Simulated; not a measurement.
# SnAs (Fm-3m): from the cell to its phonons, part 2 of 2

Aim: the vibrations of SnAs (Fm-3m), their spectra, and whether the structure is stable.

DFT PBEsol, scalar-relativistic, plane waves, PAW.

So far. Step 3 (Relaxing to small forces for the phonons): The forces vanish by symmetry and the pressure is 0.000 GPa, within the tolerances set. The cell now holds 23.31 Å³/atom. Step 4 (Zone-centre response): Before it was imposed, the acoustic sum rule was missed by 1.1e-4 eV/Å². Small misses are needed for a sound result but don't prove that mesh and cutoff are converged. The lowest optical mode is real, 97.5 cm⁻¹. The relaxed cell has a = 5.713 Å (conventional setting).

The database entry behind the starting cell differs from later determinations by our own check (an axis about 0.7 % short against later determinations), so it need not match the best structure at ambient conditions.

## Step 5: Phonons on a q mesh

Stability and thermal properties need the whole zone. Linear response on a 4×4×4 q mesh gives force constants as far as a supercell of that size would.

Input file input.yaml:

```yaml
crystal:
  lattice:
    - [0.0, 2.8564116226, 2.8564116226]
    - [2.8564116226, 0.0, 2.8564116226]
    - [2.8564116226, 2.8564116226, 0.0]
  atoms:
    - { symbol: Sn, position: [0.0, 0.0, 0.0] }
    - { symbol: As, position: [0.5, 0.5, 0.5] }
kpoints:
  mp_grid: { grid: [16, 16, 16] }
hamiltonian:
  xc: pbesol
scf:
  occupations: { method: methfessel_paxton, width: 0.2 }
output:
  eigenvalues: true
phonons:
  method: dfpt
  qmesh: [4, 4, 4]
  temperatures: { t_max: 1000, t_step: 50 }
  qpath:
    path:
      - [[0.0, 0.0, 0.0], [0.5, 0.0, 0.5], [0.625, 0.25, 0.625]]
      - [[0.375, 0.375, 0.75], [0.0, 0.0, 0.0], [0.5, 0.5, 0.5], [0.5, 0.25, 0.75], [0.5, 0.0, 0.5]]
    npoints: 10
```

The run is started by

```
$ dft run input.yaml --threads 4 --pin off --max-ram 7168MiB --backend cpu --events-out ev --progress --plain --runs-dir out
```

Numbers of over 12 decimals in the logs are rounded to 6 here.

Output:

```text
[...]
Crystal: 2 atoms, lattice volume = 46.611 Å³
Basis set: ecut = 420 eV, 941 PW (Γ), exchange–correlation on 60×60×60 points (8 copies of the dense FFT grid, shifted against one another)
Bands: 19, of which v1, the nominal top of the filled ones, is band 15 counted from 1 (14 counted from 0)
Symmetry: 48 space group operations
k-points: 145 of 4096
[...]
SCF iter   1: F=—  HF=-10762.981151 eV  |F-HF|=—  |Δ(HF+E_count)|=         —  Δρ=3.05e-3  dr2=6.38e-3  ethr=1.77e-3  ⟨swp⟩=5.1  Hψ=12538  notcnv=0
[...]
SCF iter  10: F=-10762.977504 eV  HF=-10762.977504 eV  |F-HF|=1.82e-12  |Δ(HF+E_count)|=  3.31e-10  S|Δr|=    0.00e0  Δρ=7.77e-8  dr2=2.21e-12  ethr=1.00e-12  ⟨swp⟩=5.0  Hψ=13648  notcnv=0
SCF 1 converged in 10 iterations: F = -10762.977504 eV  dr2 = 2.21e-12
[...]
phonons: the bands overlap, so this run is a metal and interpolates without the dipole-dipole term. If the crystal is really an insulator or semiconductor, its LO-TO splitting is missing
NSCF: frozen V_eff on 145 k-points
[...]
DFPT response loops at q = (0, 0, 0) (fractional): preconditioner auto → Kerker (q_TF=auto, 2.521 Å⁻¹) (partly filled bands, converged f_vac=0.000); β = 1.00, the filter's whole step (`scf.mixing.beta` (0.50) is not read by the response loops under this deck's `scf.mixing.preconditioner`; to damp them name `kerker` or `kerker_dos`, under which they read `scf.mixing.beta`, and type it under 1.00, their step now; both keys bind the ground state too); Broyden in place of MSR1
[...]
phonons.qmesh, q = [0.0000, 0.2500, -0.5000]: its response loops start from zero, take more passes and end by a threshold: the memory limit or budget leaves too little room for the subspace of the ground state's own states beside the solves, or none could be made (phonons.method)
[...]
SCF converged after 10 iterations
[...]
Free energy (F): -10762.977504 eV
[...]
Internal energy: -10762.977397 eV  (E = F + TS)
E sigma→0 (E₀):  -10762.977477 eV
Entropy (-TS):   -0.000107 eV (-0.053 meV/atom)
Fermi energy:    10.972074 eV
[...]
--- Band table (eV; the first three rows and the last of 145) ---
  k-point 0: bands = [... 11 lower, 8.3789, 9.9344, 9.9344, 9.9344, 16.5249, 16.5249, 16.5249, 17.0414]
  k-point 1: bands = [... 11 lower, 7.9190, 9.9392, 9.9392, 10.3030, 16.1609, 16.1865, 16.1865, 17.0670]
  k-point 2: bands = [... 11 lower, 7.0457, 9.9559, 9.9559, 10.8938, 15.4984, 15.4984, 15.5480, 17.0453]
  k-point 144: bands = [... 11 lower, 3.9415, 6.1590, 6.1590, 11.9470, 13.2034, 16.9876, 16.9876, 19.9054]
--- Phonons (Γ-DFPT): 2 representative perturbations + reference (Σ response iterations 6) ---
  ASR residual: 1.092e-4 → 0.000e0 eV/Å²; symmetrization residual: 1.269e-5 eV/Å²
  ASR residual per site (eV/Å²): 1.09e-4 3.02e-5
  Γ frequencies (cm⁻¹): 0.00 0.00 0.00 97.55 97.55 97.55
--- Phonons (arbitrary-q DFPT): 8 irreducible q on the 4×4×4 mesh ---
  q = [0.0000, 0.0000, 0.0000] (star 1, of the zone-centre solve; hermiticity 1.58e-5, symmetrization 1.81e-11): 0.00 0.00 0.00 97.55 97.55 97.55
  q = [0.0000, 0.0000, 0.2500] (star 8, 2 solved perturbations on 2176 of 4096 k-point pairs; hermiticity 1.99e-6, symmetrization 3.74e-12): 68.33 68.33 91.55 119.06 119.06 124.83
[...]
q = [0.0000, 0.2500, 0.2500] (star 6, 4 solved perturbations in 3616 linear systems a pass and spin channel, the states on 1160 of 4096 k-point pairs; hermiticity 2.68e-6, symmetrization 1.51e-12): 40.57 40.57 106.65 106.65 114.06 149.52
[...]
sum rule: each row above includes the acoustic sum rule's correction from the zone centre's row sums; it moved no ω² by more than (0.50 cm⁻¹)²
  mesh force constants: q→R imaginary residual 4.51e-18; ASR residual 1.092e-4 → 0.000e0 eV/Å²; symmetrization residual 2.665e-15 eV/Å²
  interpolated dispersion: 62 rows × 6 modes
  density of states and harmonic sums: on the 20×20×20 q-mesh, interpolated from the force constants of a 4×4×4 supercell (no non-analytic term)
  largest difference from the sums on the solved wave vectors: F 1.26e-2 eV, S 1.66e-5 and C_V 4.01e-6 eV/K
  zero-point energy: 0.040596 eV/cell   skipped modes (ω ≤ 0): 3   left out of the sums: 6.25e-5 of the cell's modes: C_V's classical limit lies that fraction below 3 k_B per atom; for a crystal, a wire or a layer, F and S can be off by more, and a phonons.interpolated_qmesh denser along its periods is the remedy for the sampling
```

Wall time 13 min (4 threads of Intel Xeon Platinum 8488C (Sapphire Rapids), shared host); peak memory 5.3 GiB; 49 min of CPU time.

Numbers from this step:

```yaml
sum_rule_residual_before_enforcement: 1.09e-4 eV/Å²
lowest_frequency_on_the_path: 0 cm⁻¹
highest_frequency_on_the_path_or_at_a_solved_wavevector: 161.1 cm⁻¹
mean_frequency: 109.2 cm⁻¹
debye_temperature_second_moment: 212 K
logarithmic_mean_frequency: 102.9 cm⁻¹
lowest_mode_on_the_q_mesh_acoustic_modes_at_gamma_apart: 40.57 cm⁻¹
zero_point_energy_per_atom: 20.3 meV
heat_capacity_at_300_k: 24.33 J/(mol atoms K)
vibrational_entropy_at_300_k: 42.86 J/(mol atoms K)
```

Frequencies (cm⁻¹) solved at each irreducible wavevector; negative means imaginary. Frequencies by wavevector, by row:

| q in reciprocal lattice units | star | mode 1 | mode 2 | mode 3 | mode 4 | mode 5 | mode 6 |
| --- | --- | --- | --- | --- | --- | --- | --- |
| 0 0 0 | 1 | 0 | 0 | 0 | 97.5 | 97.5 | 97.5 |
| 0 0 0.25 | 8 | 68.3 | 68.3 | 91.5 | 119.1 | 119.1 | 124.8 |
| 0 0 -0.5 | 4 | 107 | 107 | 135.2 | 135.2 | 145.8 | 151.2 |
| 0 0.25 0.25 | 6 | 40.6 | 40.6 | 106.7 | 106.7 | 114.1 | 149.5 |
| 0 0.25 -0.5 | 24 | 75.5 | 80.4 | 101.1 | 139 | 139.1 | 146.1 |
| 0 0.25 -0.25 | 12 | 56.6 | 102.9 | 128.7 | 132 | 140.1 | 144.5 |
| 0 -0.5 -0.5 | 3 | 43 | 43 | 60.8 | 123.5 | 123.5 | 161.1 |
| 0.25 -0.5 -0.25 | 6 | 58.6 | 58.6 | 109.8 | 132.8 | 142.3 | 142.3 |

Interpolated from a 4×4×4 q mesh. The phonon branches at the labelled points (cm⁻¹):

| point | branch 1 | branch 2 | branch 3 | branch 4 | branch 5 | branch 6 |
| --- | --- | --- | --- | --- | --- | --- |
| Γ | 0 | 0 | 0 | 98 | 98 | 98 |
| halfway | 41 | 41 | 107 | 107 | 114 | 150 |
| X | 43 | 43 | 61 | 124 | 124 | 161 |
| halfway | 53 | 58 | 60 | 129 | 130 | 155 |
| U | 54 | 76 | 93 | 138 | 140 | 145 |
| jump to K | 54 | 76 | 93 | 138 | 140 | 145 |
| halfway | 54 | 89 | 111 | 113 | 134 | 139 |
| Γ | 0 | 0 | 0 | 98 | 98 | 98 |
| halfway | 68 | 68 | 92 | 119 | 119 | 125 |
| L | 107 | 107 | 135 | 135 | 146 | 151 |
| halfway | 82 | 89 | 124 | 139 | 142 | 146 |
| W | 59 | 59 | 110 | 133 | 142 | 142 |
| halfway | 54 | 57 | 75 | 132 | 133 | 151 |
| X | 43 | 43 | 61 | 124 | 124 | 161 |

The phonon branches as a text plot (rows in cm⁻¹):

```
    158 |        *******                                       **
    151 |      **       *                      *****         **
    144 |    **          *******              * *************
    138 |                ** *****            *  *********   **
    131 |   *          **    ** **            **   ***   *** **
    124 |         *****     *  * *          ***       *        **
    117 |  *    **                **       **          **
    111 |      **          *    *   *      *             ***
    104 | *  *** *           **     *    **  *  *****
     97 |**  **             *  * *   ****      *    **
     91 |  **             **    *****       * *      **     *
     84 |   *     **     *                            **     *
     77 |                 *      *         * *         *
     70 |           *   **        **        *           *
     64 |            *  *                                *    * *
     57 |  *          ***** ****  **      **             *******
     50 |              *   *    **  *                         **
     44 |      ********             *     *                    **
     37 |    **                   **     *
     30 | * *                            *
     23 |  *                        **
     17 |                               *
     10 | *                          *
      3 |*                            **
         Γ           X  U|K            Γ         L        W     X
```

The phonon density of states has structure finer than the step of the table below, so its rows give means over 5 cm⁻¹, whole bins alone (the curve runs from 1 to 161 cm⁻¹). Peaks (cm⁻¹: height): 57.0: 0.0691, 141.0: 0.185, 145.0: 0.172.

Tetrahedra on a 20×20×20 mesh, mean over bins of 2 cm-1. Interpolated from a 4×4×4 q mesh. Phonon density of states against wavenumber; means over each step:

wavenumber (cm⁻¹), phonon density of states (1/cm⁻¹/cell) and a bar:
```
        5      0.000 
       10      0.000 
       15      0.001 
       20      0.001 
       25      0.002 
       30      0.003 
       35      0.004 #
       40      0.008 ##
       45      0.019 ####
       50      0.025 #####
       55      0.046 #########
       60      0.056 ###########
       65      0.042 ########
       70      0.036 #######
       75      0.034 #######
       80      0.033 ######
       85      0.033 ######
       90      0.034 #######
       95      0.043 ########
      100      0.047 #########
      105      0.039 #######
      110      0.036 #######
      115      0.044 ########
      120      0.048 #########
      125      0.059 ###########
      130      0.071 ##############
      135      0.107 ####################
      140      0.157 ##############################
      145      0.125 ########################
      150      0.034 ######
      155      0.011 ##
```

The partial phonon density of states has structure finer than the step of the table below, so its rows give means over 5 cm⁻¹, whole bins alone (the curve runs from -10 to 176 cm⁻¹). Peaks (cm⁻¹: height): As 140.8: 0.124; Sn 57.8: 0.0462, 71.8: 0.0328, 82.3: 0.0316, 101.0: 0.0355, 119.7: 0.0311, 140.8: 0.0337.

Phonopy on the run's constants, 17x17x17 mesh, Gaussian sigma 2.0 cm-1. Interpolated from a 4×4×4 q mesh. Partial phonon density of states against wavenumber; means over each step; values in 1/cm⁻¹/cell:

| wavenumber (cm⁻¹) | As | Sn |
| --- | --- | --- |
| -5 | 7.2e-6 | 8.2e-6 |
| 0 | 3.6e-5 | 5.6e-5 |
| 5 | 6.5e-6 | 8.8e-6 |
| 10 | 6.7e-5 | 1.0e-4 |
| 15 | 2.8e-4 | 4.3e-4 |
| 20 | 3.8e-4 | 5.7e-4 |
| 25 | 8.1e-4 | 0.00119 |
| 30 | 0.00102 | 0.00153 |
| 35 | 0.00159 | 0.00258 |
| 40 | 0.00318 | 0.00636 |
| 45 | 0.00564 | 0.0135 |
| 50 | 0.00743 | 0.0194 |
| 55 | 0.0111 | 0.0331 |
| 60 | 0.0139 | 0.0425 |
| 65 | 0.00924 | 0.0287 |
| 70 | 0.00943 | 0.0291 |
| 75 | 0.00763 | 0.0245 |
| 80 | 0.00753 | 0.0259 |
| 85 | 0.00725 | 0.0257 |
| 90 | 0.00715 | 0.0273 |
| 95 | 0.0116 | 0.0323 |
| 100 | 0.0112 | 0.0345 |
| 105 | 0.0108 | 0.0289 |
| 110 | 0.0139 | 0.0239 |
| 115 | 0.0146 | 0.0259 |
| 120 | 0.0226 | 0.0291 |
| 125 | 0.0315 | 0.0247 |
| 130 | 0.0478 | 0.0248 |
| 135 | 0.0834 | 0.0242 |
| 140 | 0.119 | 0.0317 |
| 145 | 0.0960 | 0.0251 |
| 150 | 0.0311 | 0.00934 |
| 155 | 0.00957 | 0.00229 |
| 160 | 0.00306 | 7.2e-4 |
| 165 | 1.8e-4 | 4.5e-5 |
| 170 | 0 | 0 |

Second derivatives of the energy by pair, one row for each kind of neighbour of each atom listed. Each entry sums the pair over the periodic images of the supercell that the q mesh stands for, and in a polar crystal it holds the long-range dipole part too. Force constants by pair, by row:

| atom | neighbour | distance (Å) | third of the trace (eV/Å²) | along the pair's line (eV/Å²) |
| --- | --- | --- | --- | --- |
| Sn1 | itself | 0 | 4.365 | – |
| Sn1 | As | 2.856 | -0.3438 | -1.114 |
| Sn1 | Sn | 4.04 | -0.0646 | -0.4646 |
| Sn1 | As | 4.947 | 0.0087 | 0.0164 |
| Sn1 | Sn | 5.713 | -0.35 | -0.8833 |
| Sn1 | As | 6.387 | 0.0283 | 0.0577 |
| Sn1 | Sn | 6.997 | 0.0013 | -0.0078 |
| As2 | itself | 0 | 4.414 | – |
| As2 | Sn | 2.856 | -0.3438 | -1.114 |
| As2 | As | 4.04 | -0.174 | -0.3015 |
| As2 | Sn | 4.947 | 0.0087 | 0.0164 |
| As2 | As | 5.713 | -0.167 | -0.4585 |
| As2 | Sn | 6.387 | 0.0283 | 0.0577 |
| As2 | As | 6.997 | -0.0064 | -0.0084 |

Harmonic thermodynamic functions per atom, from the density of states. Interpolated from a 4×4×4 q mesh. Thermodynamic functions, by row:

| T (K) | F_vib (meV/atom) | S (J/mol-atom/K) | C_V (J/mol-atom/K) |
| --- | --- | --- | --- |
| 0 | 20.3 | 0 | 0 |
| 50 | 19.3 | 6.316 | 11.98 |
| 100 | 12.98 | 17.73 | 20.17 |
| 200 | -14.09 | 33.12 | 23.6 |
| 300 | -53.78 | 42.86 | 24.33 |
| 400 | -102 | 49.9 | 24.6 |
| 500 | -156.7 | 55.4 | 24.72 |
| 600 | -216.5 | 59.91 | 24.79 |
| 700 | -280.6 | 63.74 | 24.83 |
| 800 | -348.5 | 67.06 | 24.86 |
| 900 | -419.5 | 69.98 | 24.87 |
| 1000 | -493.4 | 72.61 | 24.89 |

Harmonic mean-square displacement, third of the trace. Interpolated from a 4×4×4 q mesh. Mean square displacements, by row:

| T (K) | Sn1 U_eq (Å²) | As2 U_eq (Å²) |
| --- | --- | --- |
| 0 | 0.0017 | 0.00202 |
| 100 | 0.00368 | 0.00359 |
| 300 | 0.01015 | 0.00942 |
| 600 | 0.02013 | 0.01857 |

Symmetry leaves 8 wavevectors to solve. The lowest mode among them, the acoustic zeros apart, lies at q = (0, 0.25, 0.25) and is real, 40.6 cm⁻¹.

## Step 6: Outcome

| Property | Result |
| --- | --- |
| space group after relaxation (within 0.01 Å) | Fm-3m |
| volume per atom | 23.3 Å³ |
| electronic character | no gap on this mesh |
| highest optical mode at the zone centre (no LO-TO term) | 97.5 cm⁻¹ |
| lowest optical zone-centre mode | 97.5 cm⁻¹ |
| lowest mode on the q mesh (acoustic modes at Γ apart) | 40.6 cm⁻¹ |
| highest frequency on the path or at a solved wavevector | 161 cm⁻¹ |
| zero-point energy per atom | 20.3 meV |
| heat capacity at 300 K | 24.3 J/(mol atoms K) |
| vibrational entropy at 300 K | 42.9 J/(mol atoms K) |
| Debye temperature (second moment) | 212 K |
| imaginary modes on the 4×4×4 q mesh | none |

In words: The structure is a minimum as far as tested: no mode is imaginary at the 8 irreducible wavevectors of the 4×4×4 mesh, and the softest away from the acoustic zeros lies at 41 cm⁻¹. The optical modes at Γ form one degenerate level at 98 cm⁻¹. With no gap, or one that is small against the smearing, the frequencies hang on the k mesh and the smearing, most of all near Kohn anomalies. The phonon runs are without spin polarisation, although the cell has an odd electron count. Spin-orbit coupling is left out, which can matter for the heavy elements here. A phonon run warned that its eigensolver left some bands unconverged in a pass. These are harmonic frequencies at zero temperature: anharmonic shifts, linewidths and thermal expansion are left out.

[Logs are printed without paths, hosts, clocks, repeated set-up lines and the standing remarks that a program may print on its own settings, such as how far it seeks lower states.]

[Hosts, paths, dates, database ids (printed as entryN), source tags and the programs' standing remarks are cut or masked in the printed files.]
